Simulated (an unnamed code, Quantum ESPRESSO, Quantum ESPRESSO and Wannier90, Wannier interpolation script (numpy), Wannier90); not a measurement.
**Berry curvature and Hall response of FeNi3**

Wanted: a Wannier model of FeNi3 with spin–orbit coupling, checked against the run, and its Hall response.

Main program and level: Quantum ESPRESSO and Wannier90; PBE, plane waves, spinors with spin–orbit coupling; Wannier interpolation.

This is a report of a sequence of runs, with most program output left out.

## 1. The starting structure

The structure is cubic, space group Pm-3m (No. 221). The conventional cell has a = 3.545 Å, b = 3.545 Å, c = 3.545 Å, α = 90.00°, β = 90.00°, γ = 90.00°. Fe has 12 Ni at 2.51 Å nearest. Ni has 4 Fe at 2.51 Å and 8 Ni at 2.51 Å nearest. Farther neighbours are not listed.

Structure file:

```cif
data_structure
_symmetry_space_group_name_H-M 'P 1'
_symmetry_Int_Tables_number 1
_cell_length_a 3.5450
_cell_length_b 3.5450
_cell_length_c 3.5450
_cell_angle_alpha 90.000
_cell_angle_beta 90.000
_cell_angle_gamma 90.000
_cell_volume 44.55
loop_
_atom_site_label
_atom_site_type_symbol
_atom_site_fract_x
_atom_site_fract_y
_atom_site_fract_z
_atom_site_occupancy
Fe1 Fe 0.00000 0.00000 0.00000 1
Ni2 Ni 0.00000 0.50000 0.50000 1
Ni3 Ni 0.50000 0.00000 0.50000 1
Ni4 Ni 0.50000 0.50000 0.00000 1
```

The cell is taken from the Crystallography Open Database. 

## 2. The state with spin–orbit coupling

Anomalous and spin Hall currents need spin–orbit coupling here, so the states are spinors from the start. The run fixes the density and the energy scale for the windows of the Wannier step. With the coupling on, the direction of the moments lowers the symmetry and decides which components may be finite.

Starting order: parallel moments, majority spin along (0.00, 0.00, 1.00).

Contents of scf.in:

```
&control
  calculation = 'scf', prefix = 'w', outdir = './tmp', pseudo_dir = './pseudo'
/
&system
  ibrav = 0, nat = 4, ntyp = 2
  ecutwfc = 83
  occupations = 'smearing', smearing = 'fd', degauss = 0.003675
  nbnd = 107
  noncolin = .true., lspinorb = .true.
  starting_magnetization(1) = 0.262, angle1(1) = 0.0000, angle2(1) = 0.0000
  starting_magnetization(2) = 0.067, angle1(2) = 0.0000, angle2(2) = 0.0000
/
&electrons
  conv_thr = 1e-09, mixing_beta = 0.4, mixing_mode = 'plain', electron_maxstep = 100
/
CELL_PARAMETERS angstrom
 3.54500000 0.00000000 0.00000000
 0.00000000 3.54500000 0.00000000
 0.00000000 0.00000000 3.54500000
ATOMIC_SPECIES
 Fe 1.0 Fe.upf
 Ni 1.0 Ni.upf
ATOMIC_POSITIONS crystal
 Fe 0.00000000 0.00000000 0.00000000
 Ni 0.00000000 0.50000000 0.50000000
 Ni 0.50000000 0.00000000 0.50000000
 Ni 0.50000000 0.50000000 0.00000000
K_POINTS automatic
 6 6 6 0 0 0
```

Run with:

```sh
OMP_NUM_THREADS=1 mpirun -n 4 pw.x -nk 4 -in scf.in > scf.out
```

Wall time 3.6 min (4 MPI ranks of Arm Neoverse V1, shared host); 14 min of CPU time.

Read from the output:

- Fermi energy: 18.60 eV
- magnetization: 0, 0, 4.93 μB
- absolute magnetization: 5.49 μB

Spin moment in the sphere by atom:

| atom | x (μB) | y (μB) | z (μB) | size |
| --- | --- | --- | --- | --- |
| Fe1 | 0.00 | 0.00 | 2.99 | 2.99 |
| Ni2 | 0.00 | 0.00 | 0.71 | 0.71 |
| Ni3 | 0.00 | 0.00 | 0.71 | 0.71 |
| Ni4 | 0.00 | 0.00 | 0.71 | 0.71 |

The run ends ferromagnetic, in the typed pattern.

## 3. Reference path

A path that lies mostly off the mesh serves as the test of the interpolation.

Contents of bands.in:

```
&control
  calculation = 'bands', prefix = 'w', outdir = './tmp', pseudo_dir = './pseudo', verbosity = 'low'
/
&system
  ibrav = 0, nat = 4, ntyp = 2
  ecutwfc = 83
  occupations = 'smearing', smearing = 'fd', degauss = 0.003675
  nbnd = 107
  noncolin = .true., lspinorb = .true.
  starting_magnetization(1) = 0.262, angle1(1) = 0.0000, angle2(1) = 0.0000
  starting_magnetization(2) = 0.067, angle1(2) = 0.0000, angle2(2) = 0.0000
/
&electrons
  conv_thr = 1e-09, mixing_beta = 0.4, mixing_mode = 'plain', electron_maxstep = 100, diago_full_acc = .true.
/
CELL_PARAMETERS angstrom
 3.54500000 0.00000000 0.00000000
 0.00000000 3.54500000 0.00000000
 0.00000000 0.00000000 3.54500000
ATOMIC_SPECIES
 Fe 1.0 Fe.upf
 Ni 1.0 Ni.upf
ATOMIC_POSITIONS crystal
 Fe 0.00000000 0.00000000 0.00000000
 Ni 0.00000000 0.50000000 0.50000000
 Ni 0.50000000 0.00000000 0.50000000
 Ni 0.50000000 0.50000000 0.00000000
K_POINTS crystal_b
6
 0.00000000 0.00000000 0.00000000 10
 0.00000000 0.50000000 0.00000000 10
 0.50000000 0.50000000 0.00000000 10
 0.00000000 0.00000000 0.00000000 10
 0.50000000 0.50000000 0.50000000 10
 0.00000000 0.50000000 0.00000000 10
```

Run with:

```sh
OMP_NUM_THREADS=1 mpirun -n 4 pw.x -nk 4 -in bands.in > bands.out
```

It took 2.6 min on 4 MPI ranks.

## 4. States on the Wannier mesh

This interface needs every point of a uniform mesh, without symmetry, and many empty states for the outer window.

Contents of nscf.in:

```
&control
  calculation = 'nscf', prefix = 'w', outdir = './tmp', pseudo_dir = './pseudo', verbosity = 'low'
/
&system
  ibrav = 0, nat = 4, ntyp = 2
  ecutwfc = 83
  occupations = 'smearing', smearing = 'fd', degauss = 0.003675
  nbnd = 178
  noncolin = .true., lspinorb = .true.
  starting_magnetization(1) = 0.262, angle1(1) = 0.0000, angle2(1) = 0.0000
  starting_magnetization(2) = 0.067, angle1(2) = 0.0000, angle2(2) = 0.0000
  nosym = .true., noinv = .true.
/
&electrons
  conv_thr = 1e-09, mixing_beta = 0.4, mixing_mode = 'plain', electron_maxstep = 100, diago_full_acc = .true.
/
CELL_PARAMETERS angstrom
 3.54500000 0.00000000 0.00000000
 0.00000000 3.54500000 0.00000000
 0.00000000 0.00000000 3.54500000
ATOMIC_SPECIES
 Fe 1.0 Fe.upf
 Ni 1.0 Ni.upf
ATOMIC_POSITIONS crystal
 Fe 0.00000000 0.00000000 0.00000000
 Ni 0.00000000 0.50000000 0.50000000
 Ni 0.50000000 0.00000000 0.50000000
 Ni 0.50000000 0.50000000 0.00000000
K_POINTS crystal
64
 0.0000000000 0.0000000000 0.0000000000 0.01562500
 0.0000000000 0.0000000000 0.2500000000 0.01562500
 0.0000000000 0.0000000000 0.5000000000 0.01562500
 ... (the rest of the uniform mesh)
```

Run with:

```sh
OMP_NUM_THREADS=1 mpirun -n 4 pw.x -nk 4 -in nscf.in > nscf.out
```

Run time: 8.3 min. Hardware: 4 MPI ranks; 33 min of CPU time.

## 5. Overlaps, projections and spin matrices

Overlaps between neighbouring points give spreads and the position operator; the spin matrices serve the spin current.

Contents of pw2wan.in:

```
&inputpp
  outdir = './tmp', prefix = 'w', seedname = 'w'
  write_mmn = .true., write_amn = .true., write_spn = .true., spn_formatted = .true.
/
```

Run with:

```sh
OMP_NUM_THREADS=1 mpirun -n 4 pw2wannier90.x -in pw2wan.in > pw2wannier90.out
```

Wall time 79 s (4 MPI ranks).

## 6. Wannier90

The subspace is chosen for smoothness across the zone with the frozen states kept; with no localisation steps the functions are the projections of the trial orbitals on that subspace.

Contents of w.win:

```
num_wann = 72
num_bands = 146
exclude_bands = 1-32
dis_win_max = 72.49
dis_froz_max = 21.6
dis_num_iter = 100
dis_conv_tol = 1e-7
dis_mix_ratio = 0.8
num_iter = 0
conv_tol = 1e-6
conv_window = 4
num_print_cycles = 50
guiding_centres = true
spinors = true
spn_formatted = true
write_u_matrices = true
begin projections
f=0.000000,0.000000,0.000000:s;p;d
f=0.000000,0.500000,0.500000:s;p;d
f=0.500000,0.000000,0.500000:s;p;d
f=0.500000,0.500000,0.000000:s;p;d
end projections
begin unit_cell_cart
ang
 3.54500000 0.00000000 0.00000000
 0.00000000 3.54500000 0.00000000
 0.00000000 0.00000000 3.54500000
end unit_cell_cart
begin atoms_frac
Fe 0.00000000 0.00000000 0.00000000
Ni 0.00000000 0.50000000 0.50000000
Ni 0.50000000 0.00000000 0.50000000
Ni 0.50000000 0.50000000 0.00000000
end atoms_frac
mp_grid = 4 4 4
begin kpoints
 0.0000000000 0.0000000000 0.0000000000
 0.0000000000 0.0000000000 0.2500000000
 0.0000000000 0.0000000000 0.5000000000
 ... (the rest of the uniform mesh)
end kpoints
```

Run with:

```sh
OMP_NUM_THREADS=1 mpirun -n 4 wannier90.x w > wannier90.out
```

Numbers from this step:

- gauge-invariant spread: 36.21 Å²
- diagonal spread: 3.19e-6 Å²
- off-diagonal spread: 31.18 Å²
- total spread: 67.38 Å²

## 7. Check of the interpolation

Before any sum the model is held against the path.

Contents of w.win:

```
(the same file with)
geninterp = true
```

Run with:

```sh
OMP_NUM_THREADS=1 postw90.x w > geninterp.out
```

It took 3.4 s on 1 MPI rank.

Wannier model against the run's bands. The electronic bands at the labelled points (eV, zero at the Fermi level; # counts the bands kept):

```csv
point,#35,#36,#37,#38,#39,#40,#41,#42
Γ,0.28,0.31,0.34,1.09,1.09,1.33,1.35,1.37
halfway,-0.51,-0.50,-0.27,-0.25,0.31,0.52,0.52,0.89
X,-0.83,-0.82,-0.71,-0.37,-0.06,-0.06,0.31,0.61
halfway,-0.82,-0.79,-0.72,-0.70,-0.35,0.28,0.57,0.66
M,-1.17,-0.79,-0.64,0.24,0.25,0.51,0.67,0.67
halfway,-0.88,-0.47,-0.38,-0.04,0.56,0.60,0.72,0.87
Γ,0.28,0.31,0.34,1.09,1.09,1.33,1.35,1.37
halfway,-0.85,-0.80,-0.79,0.15,0.34,0.36,0.88,0.91
R,-0.60,-0.60,-0.59,-0.59,-0.59,-0.45,0.08,0.10
halfway,-0.96,-0.88,-0.82,-0.74,0.00,0.48,0.62,0.63
X,-0.83,-0.82,-0.71,-0.37,-0.06,-0.06,0.31,0.61
```

The same for DFT:

```
point    #35    #36    #37    #38    #39    #40   #41   #42
    Γ   0.28   0.31   0.34   1.09   1.09   1.33  1.35  1.37
    X  -0.83  -0.82  -0.71  -0.37  -0.06  -0.06  0.31  0.61
    M  -1.17  -0.79  -0.64   0.24   0.25   0.51  0.67  0.67
    Γ   0.28   0.31   0.34   1.09   1.09   1.33  1.35  1.37
    R  -0.60  -0.60  -0.59  -0.59  -0.59  -0.45  0.08  0.10
    X  -0.83  -0.82  -0.71  -0.37  -0.06  -0.06  0.31  0.61
```

Read from the output:

- miss along the path near the Fermi energy, r.m.s.: 0.0068 eV
- miss along the path near the Fermi energy, largest: 0.104 eV

## 8. Hall conductivity by postw90

postw90 sums the same curvature point by point at zero temperature, here on a coarse mesh as a check of size and sign.

Contents of w.win:

```
(the same file with)
berry = true
berry_task = ahc
berry_kmesh = 12 12 12
berry_curv_adpt_kmesh = 3
berry_curv_adpt_kmesh_thresh = 50
fermi_energy_min = 17.6023
fermi_energy_max = 19.6023
fermi_energy_step = 0.1
```

Run with:

```sh
OMP_NUM_THREADS=1 mpirun -n 4 postw90.x w > ahc.out
```

T = 0 K, mesh [12, 12, 12]. Table of anomalous Hall conductivity, xy by shift of the Fermi energy, zero at the Fermi energy typed for the model:

```
shift of the Fermi energy (eV)  anomalous Hall conductivity, xy (S/cm)
                        -1.000                                   -2451
                        -0.900                                   -1203
                        -0.800                                    -591
                        -0.700                                   -1554
                        -0.600                                    -377
                        -0.500                                    -475
                        -0.400                                    -258
                        -0.300                                     8.7
                        -0.200                                    25.8
                        -0.100                                   -14.4
                         0.000                                   -22.1
                         0.100                                     113
                         0.200                                    -254
                         0.300                                    -366
                         0.400                                    -651
                         0.500                                     113
                         0.600                                     944
                         0.700                                   -54.6
                         0.800                                     313
                         0.900                                    -214
                         1.000                                     142
```

The scan is centred on the Fermi energy typed for the model. At zero temperature and on this coarse mesh it is a rough check: at zero shift it gives (0, 0, -22) S/cm, and the dense sum at 300 K, made further on, gives (0, 0, 54). The two lie far apart, so the check confirms nothing.

(Part 1 of 2 ends here.)

[Logs and program files are shortened in this print: banners, set-up blocks, solver, clock and traceback lines can be left out without a mark of their own.]

[Logs are printed without paths, hosts, clocks, repeated set-up lines and the standing remarks that a program may print on its own settings, such as how far it seeks lower states.]

[Hosts, paths, dates, database ids (printed as entryN), source tags and the programs' standing remarks are cut or masked in the printed files.]

[Where a cell is said to come from a database of computed structures, the database is the Materials Project.]

[Lattice constants of own cells that a recipe calls measured were typed without a cited source.]

[This study's Quantum ESPRESSO runs used version 7.5.]
